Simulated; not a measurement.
# What other settings do to the phonons of H3ClO (R3m), part 2 of 2

Which inputs matter for the phonons of H3ClO (R3m), and which break the run?

DFT PBEsol, scalar-relativistic, plane waves, norm-conserving pseudopotentials.

So far. Step 2 (Zone-centre response): Before it was imposed, the acoustic sum rule was missed by 6.0e-5 eV/Å² and the charge sum rule by 5.4e-5 e. Small misses are needed for a sound result but don't prove that mesh and cutoff are converged. The lowest optical mode is real, 196 cm⁻¹.

### Step 4. Test: response accuracy low

The change under test: response accuracy low. The key sets when the response loops end. Against the base run the input also has a 2×2×2 q mesh and no Raman tensors.

input.yaml

```yaml
crystal:
  lattice:
    - [2.3689247908, 1.3676993657, 3.2563687829]
    - [-2.3689247908, 1.3676993657, 3.2563687829]
    - [0.0, -2.7353987313, 3.256368783]
  atoms:
    - { symbol: H, position: [0.6505341177, 0.29595059, 0.29595059] }
    - { symbol: H, position: [0.29595059, 0.6505341177, 0.29595059] }
    - { symbol: H, position: [0.29595059, 0.29595059, 0.6505341177] }
    - { symbol: Cl, position: [0.0121073792, 0.0121073792, 0.0121073792] }
    - { symbol: O, position: [0.4494583231, 0.4494583231, 0.4494583231] }
kpoints:
  mp_grid: { grid: [6, 6, 6] }
hamiltonian:
  xc: pbesol
  pseudopotentials: { kind: nc }
scf:
  occupations: { method: fixed }
output:
  eigenvalues: true
phonons:
  method: dfpt
  dielectric: true
  rigid_motions: translations
  qmesh: [2, 2, 2]
  temperatures: { t_max: 1000, t_step: 50 }
  qpath:
    path:
      - [[0.0, 0.0, 0.0], [0.5, 0.5, 0.5], [0.71572912, 0.28427088, 0.5]]
      - [[0.5, -0.28427088, 0.28427088], [0.5, 0.0, 0.0], [0.0, 0.0, 0.0], [0.39213544, -0.39213544, 0.0]]
      - [[0.60786456, 0.0, 0.39213544], [0.5, 0.0, 0.5], [0.0, 0.0, 0.0]]
    npoints: 10
  response_accuracy: low
```

Launch:

```console
$ dft run input.yaml --threads 4 --pin off --max-ram 7168MiB --backend cpu --events-out ev --progress --plain --runs-dir out
```

Numbers of over 12 decimals in the logs are rounded to 6 here.

The log of the run:

```text
Warning: phonons: the dynamical matrix that this run interpolates holds no multipole term above the dipole-dipole one, and a site of this crystal is no centre of inversion, so its interpolated transverse optical and acoustic branches and sound speeds can stay off near Gamma, and the density of states and the thermodynamics with them. What a run solves at a wave vector of phonons.qpoints, Gamma apart, where the deck admits one, is free of this, and under fd what a larger phonons.supercell samples
[...]
Crystal: 5 atoms, lattice volume = 63.303 Å³
Basis set: ecut = 1142.878222 eV, 5555 PW (Γ), exchange–correlation on 96×96×96 points (8 copies of the dense FFT grid, shifted against one another)
Bands: 13, of which v1, the nominal top of the filled ones, is band 8 counted from 1 (7 counted from 0)
Symmetry: 6 space group operations
k-points: 112 of 216 (irreducible under 1 space group operation, time reversal used)
[...]
SCF iter   1: F=—  HF=-943.869742 eV  |F-HF|=—  |Δ(HF+E_count)|=         —  Δρ=7.17e-2  dr2=2.46e0  ethr=3.10e-3  ⟨swp⟩=5.1  Hψ=8611  notcnv=0  defer=230
[...]
SCF iter  10: F=-943.174362 eV  HF=-943.174362 eV  |F-HF|=5.68e-13  |Δ(HF+E_count)|=  6.73e-11  Δρ=5.70e-8  dr2=1.90e-12  ethr=1.00e-12  ⟨swp⟩=17.0  Hψ=12315  notcnv=0
SCF 1 converged in 10 iterations: F = -943.174362 eV  dr2 = 1.90e-12
NSCF: frozen V_eff on 6 k-points
[...]
SCF converged after 10 iterations
Free energy (F): -943.174362 eV
[...]
Internal energy: -943.174362 eV  (E = F + TS)
E sigma→0 (E₀):  -943.174362 eV
Fermi energy:    -1.437909 eV
[...]
--- Band table (eV; the first three rows and the last of 112) ---
  k-point 0: bands = [... 4 lower, -4.1242, -1.8531, -1.8531, -1.4379, 4.0874, 8.4281, 8.4281, 9.1259, ... 1 higher]
  k-point 1: bands = [... 4 lower, -4.1709, -2.1010, -1.8615, -1.4740, 4.6735, 8.1540, 8.4031, 9.2342, ... 1 higher]
  k-point 2: bands = [... 4 lower, -4.2826, -2.5497, -1.8797, -1.4990, 5.9267, 7.8734, 8.6844, 9.0030, ... 1 higher]
  k-point 111: bands = [... 4 lower, -4.3935, -2.3691, -2.2151, -2.2151, 6.3810, 8.8738, 8.8738, 9.1282, ... 1 higher]
[...]
ASR residual: 1.016e-4 → 0.000e0 eV/Å²; symmetrization residual: 1.336e-5 eV/Å²
  ASR residual per site (eV/Å²): 1.99e-5 1.99e-5 1.99e-5 1.02e-4 1.21e-5
[...]
ε∞ (high-frequency dielectric tensor):
        2.473956     0.000000     0.000000
        0.000000     2.473956    -0.000000
        0.000000    -0.000000     2.094585
  ε⁰ (static dielectric tensor: ions relaxed, cell fixed):
        5.248302    -0.000000     0.000000
       -0.000000     5.248302    -0.000000
        0.000000    -0.000000     2.749170
  ε⁰ − ε∞ (ionic part):
        2.774346    -0.000000     0.000000
       -0.000000     2.774346    -0.000000
        0.000000    -0.000000     0.654586
[...]
Born effective charges Z* (e; rows j = field, columns β = displacement):
    site 0:
         1.42559    0.73782   -0.40639
         0.73782    0.57364   -0.23463
        -0.30152   -0.17408    0.39534
    site 1:
         1.42559   -0.73782    0.40639
        -0.73782    0.57364   -0.23463
         0.30152   -0.17408    0.39534
    site 2:
         0.14766    0.00000    0.00000
         0.00000    1.85157    0.46926
         0.00000    0.34817    0.39534
    site 3:
        -1.26360    0.00000    0.00000
         0.00000   -1.26360    0.00000
        -0.00000    0.00000   -0.63859
    site 4:
        -1.73524    0.00000    0.00000
         0.00000   -1.73524    0.00000
        -0.00000    0.00000   -0.54744
  Z* charge neutrality: 5.436e-5 e pre-enforcement
[...]
optical modes at Γ without the LO–TO term, one row a degenerate level:
      ω (cm⁻¹)  modes    IR ((D/Å)²/amu)
        196.19      1             0.5055
        275.40      2             9.1281
        611.21      1             0.0000
        656.97      2             2.0315
       1073.83      1             5.2468
       1596.00      2             0.1901
       2521.24      2           251.4279
       2832.32      1            14.0004
  optical modes at Γ + LO–TO along q̂ = [1.0000, 0.0000, 0.0000]:
      ω (cm⁻¹)  modes    IR ((D/Å)²/amu)
        196.19      1             0.5055
        275.40      1             4.5640
        350.62      1             2.6018
        611.21      1             0.0000
        656.97      1             1.0158
        666.30      1             0.8034
       1073.83      1             5.2468
       1596.00      1             0.0950
[...]
optical modes at Γ + LO–TO along q̂ = [0.0000, 1.0000, 0.0000]:
      ω (cm⁻¹)  modes    IR ((D/Å)²/amu)
[...]
1596.29      1             0.0473
       2521.24      1           125.7139
       2832.32      1            14.0004
       2843.53      1           127.9363
  optical modes at Γ + LO–TO along q̂ = [0.0000, 0.0000, 1.0000]:
      ω (cm⁻¹)  modes    IR ((D/Å)²/amu)
        214.14      1             0.4142
        275.40      2             9.1281
        611.21      1             0.0000
        656.97      2             2.0315
       1111.46      1             4.9763
       1596.00      2             0.1901
       2521.24      2           251.4279
       2872.32      1            14.3622
--- Phonons (arbitrary-q DFPT): 4 irreducible q on the 2×2×2 mesh ---
  q = [0.0000, 0.0000, 0.0000] (star 1, of the zone-centre solve; hermiticity 5.74e-7, symmetrization 4.45e-8): -0.00 -0.00 -0.00 196.19 275.40 275.40 611.21 656.97 656.97 1073.83 1596.00 1596.00 2521.24 2521.24 2832.32
  q = [0.0000, 0.0000, -0.5000] (star 3, 12 solved perturbations in 948 linear systems a pass and spin channel, the states on 112 of 216 k-point pairs; hermiticity 9.36e-7, symmetrization 1.90e-7): 53.01 70.71 83.80 245.59 255.25 290.49 637.42 702.76 703.25 1078.37 1558.84 1585.07 2520.77 2768.48 2858.04
[...]
sum rule: each row above includes the acoustic sum rule's correction from the zone centre's row sums; it moved no ω² by more than (2.41 cm⁻¹)²
  mesh force constants: q→R imaginary residual 0.00e0; ASR residual 1.016e-4 → 0.000e0 eV/Å²; symmetrization residual 2.132e-14 eV/Å²
  interpolated dispersion: 74 rows × 15 modes
  density of states and harmonic sums: on the 16×16×16 q-mesh, interpolated from the force constants of a 2×2×2 supercell (with the dipole–dipole term)
  largest difference from the sums on the solved wave vectors: F 6.64e-2 eV, S 8.47e-5 and C_V 1.60e-5 eV/K
  zero-point energy: 0.947507 eV/cell   skipped modes (ω ≤ 0): 100, of them read as no rigid motion or as one in doubt: 97 (1.816e-1 modes/cell left out, lowest -60.00 cm⁻¹)   left out of the sums: 1.22e-2 of the cell's modes: C_V's classical limit lies that fraction below 3 k_B per atom; for a crystal, a wire or a layer, F and S can be off by more, and a phonons.interpolated_qmesh denser along its periods is the remedy for the sampling
```

The job ended after 5.9 min (4 threads of Arm Neoverse N1, shared host; peak memory 1.8 GiB).

This step gave:

```
sum-rule residual before enforcement                    : 1.02e-4 eV/Å²
lowest frequency on the path                            : -60.00 cm⁻¹
highest frequency on the path or at a solved wavevector : 2882 cm⁻¹
lowest mode on the q mesh (acoustic modes at Γ apart)   : 32.45 cm⁻¹
```

Frequencies (cm⁻¹) solved at each irreducible wavevector; negative means imaginary. Frequencies by wavevector, by row:

```tsv
q in reciprocal lattice units	star	mode 1	mode 2	mode 3	mode 4	mode 13	mode 14	mode 15
0 0 0	1	0	0	0	196.2	2521	2521	2832
0 0 -0.5	3	53	70.7	83.8	245.6	2521	2768	2858
0 -0.5 -0.5	3	32.5	52.2	77.8	240.1	2520	2746	2808
-0.5 -0.5 -0.5	1	49.2	50.5	50.5	209.6	2522	2522	2882
```

Without the LO-TO term. Patterns of degenerate modes are one choice out of their space. The modes at Γ (shares of kinetic energy by element, %):

```tsv
mode	frequency (cm⁻¹)	symmetry	H %	Cl %	O %
1	0.0	acoustic	6	65	29
2	0.0	acoustic	6	65	29
3	0.0	acoustic	6	65	29
4	196.2	A1	7	35	59
5	275.4	E	10	35	56
6	275.4	E	10	35	56
7	611.2	A2	100	0	0
8	657.0	E	98	0	2
9	657.0	E	98	0	2
10	1073.8	A1	89	0	11
11	1596.0	E	97	0	3
12	1596.0	E	97	0	3
13	2521.2	E	90	0	10
14	2521.2	E	90	0	10
15	2832.3	A1	99	0	1
```

With response accuracy low the modes at Γ move by less than 0.1 cm⁻¹.

### Step 5. Test: symmetry off

The change under test: symmetry off. The result should not change, only the cost. Against the base run the input also has no field response and no Raman tensors.

input.yaml, the sections that differ from step 4:

```yaml
crystal:
  lattice:
    - [2.3689247908, 1.3676993657, 3.2563687829]
    - [-2.3689247908, 1.3676993657, 3.2563687829]
    - [0.0, -2.7353987313, 3.256368783]
  atoms:
    - { symbol: H, position: [0.6505341177, 0.29595059, 0.29595059] }
    - { symbol: H, position: [0.29595059, 0.6505341177, 0.29595059] }
    - { symbol: H, position: [0.29595059, 0.29595059, 0.6505341177] }
    - { symbol: Cl, position: [0.0121073792, 0.0121073792, 0.0121073792] }
    - { symbol: O, position: [0.4494583231, 0.4494583231, 0.4494583231] }
  symmetry: { detect: false }
phonons:
  method: dfpt
# kpoints, hamiltonian, scf, output: as in step 4
```

The log of the run:

```text
[...]
Crystal: 5 atoms, lattice volume = 63.303 Å³
Basis set: ecut = 1142.878222 eV, 5555 PW (Γ), exchange–correlation on 96×96×96 points (8 copies of the dense FFT grid, shifted against one another)
Bands: 13, of which v1, the nominal top of the filled ones, is band 8 counted from 1 (7 counted from 0)
Symmetry: 1 space group operations
k-points: 112 of 216 (time reversal used)
[...]
SCF iter   1: F=—  HF=-943.869743 eV  |F-HF|=—  |Δ(HF+E_count)|=         —  Δρ=7.17e-2  dr2=2.46e0  ethr=3.10e-3  ⟨swp⟩=5.1  Hψ=8610  notcnv=0  defer=228
[...]
SCF iter  10: F=-943.174362 eV  HF=-943.174362 eV  |F-HF|=2.27e-13  |Δ(HF+E_count)|=  6.93e-11  Δρ=5.75e-8  dr2=1.92e-12  ethr=1.00e-12  ⟨swp⟩=17.1  Hψ=12310  notcnv=0
SCF 1 converged in 10 iterations: F = -943.174362 eV  dr2 = 1.92e-12
[...]
SCF converged after 10 iterations
Free energy (F): -943.174362 eV
[...]
Internal energy: -943.174362 eV  (E = F + TS)
E sigma→0 (E₀):  -943.174362 eV
Fermi energy:    -1.437909 eV
[...]
--- Band table (eV; the first three rows and the last of 112) ---
  k-point 0: bands = [... 4 lower, -4.1242, -1.8531, -1.8531, -1.4379, 4.0874, 8.4281, 8.4281, 9.1259, ... 1 higher]
  k-point 1: bands = [... 4 lower, -4.1709, -2.1010, -1.8615, -1.4740, 4.6735, 8.1540, 8.4031, 9.2342, ... 1 higher]
  k-point 2: bands = [... 4 lower, -4.2826, -2.5497, -1.8797, -1.4990, 5.9267, 7.8734, 8.6844, 9.0030, ... 1 higher]
  k-point 111: bands = [... 4 lower, -4.3935, -2.3691, -2.2151, -2.2151, 6.3810, 8.8738, 8.8738, 9.1282, ... 1 higher]
[...]
ASR residual: 6.105e-5 → 0.000e0 eV/Å²; symmetrization residual: 1.480e-6 eV/Å²
  ASR residual per site (eV/Å²): 1.33e-5 1.27e-5 1.90e-5 6.10e-5 2.55e-5
[...]
non-analytic LO–TO correction: not included (Born effective charges unavailable; polar crystals: no LO–TO splitting at Γ)
```

The job ended after 3 min (4 threads; peak memory 1.5 GiB).

Numbers from this step:

| Item | Value |
| --- | --- |
| sum-rule residual before enforcement | 6.10e-5 eV/Å² |

Without the LO-TO term. Patterns of degenerate modes are one choice out of their space. Modes at Γ, with each element's share of the kinetic energy:

```tsv
mode	frequency (cm⁻¹)	symmetry	H %	Cl %	O %
1	0.0	acoustic	6	65	29
2	0.0	acoustic	6	65	29
3	0.0	acoustic	6	65	29
4	196.2	A1	7	35	59
5	275.4	E	10	35	56
6	275.4	E	10	35	56
7	611.2	A2	100	0	0
8	657.0	E	98	0	2
9	657.0	E	98	0	2
10	1073.8	A1	89	0	11
11	1596.0	E	97	0	3
12	1596.0	E	97	0	3
13	2521.2	E	90	0	10
14	2521.2	E	90	0	10
15	2832.3	A1	99	0	1
```

With symmetry off the modes at Γ move by less than 0.1 cm⁻¹.

### Step 6. Results

| Item | Value |
| --- | --- |
| highest optical mode at the zone centre (no LO-TO term), base | 2832 cm⁻¹ |
| lowest optical zone-centre mode, base | 196 cm⁻¹ |
| highest optical mode at the zone centre (no LO-TO term), response accuracy low | 2832 cm⁻¹ |
| lowest optical zone-centre mode, response accuracy low | 196 cm⁻¹ |
| highest optical mode at the zone centre (no LO-TO term), symmetry off | 2832 cm⁻¹ |
| lowest optical zone-centre mode, symmetry off | 196 cm⁻¹ |

With Raman on, field off the run was refused at the start: Raman tensors without the field response. With response accuracy low the modes at Γ move by less than 0.1 cm⁻¹. With symmetry off the modes at Γ move by less than 0.1 cm⁻¹. Molecules or layers are held here by dispersion, which a functional without a dispersion term lacks, so the volume and the soft modes are poorly fixed (LDA binds such crystals far too tightly, GGAs too loosely). These are harmonic frequencies at zero temperature: anharmonic shifts, linewidths and thermal expansion are left out.

[Logs are printed without paths, hosts, clocks, repeated set-up lines and the standing remarks that a program may print on its own settings, such as how far it seeks lower states.]

[Hosts, paths, dates, database ids (printed as entryN), source tags and the programs' standing remarks are cut or masked in the printed files.]
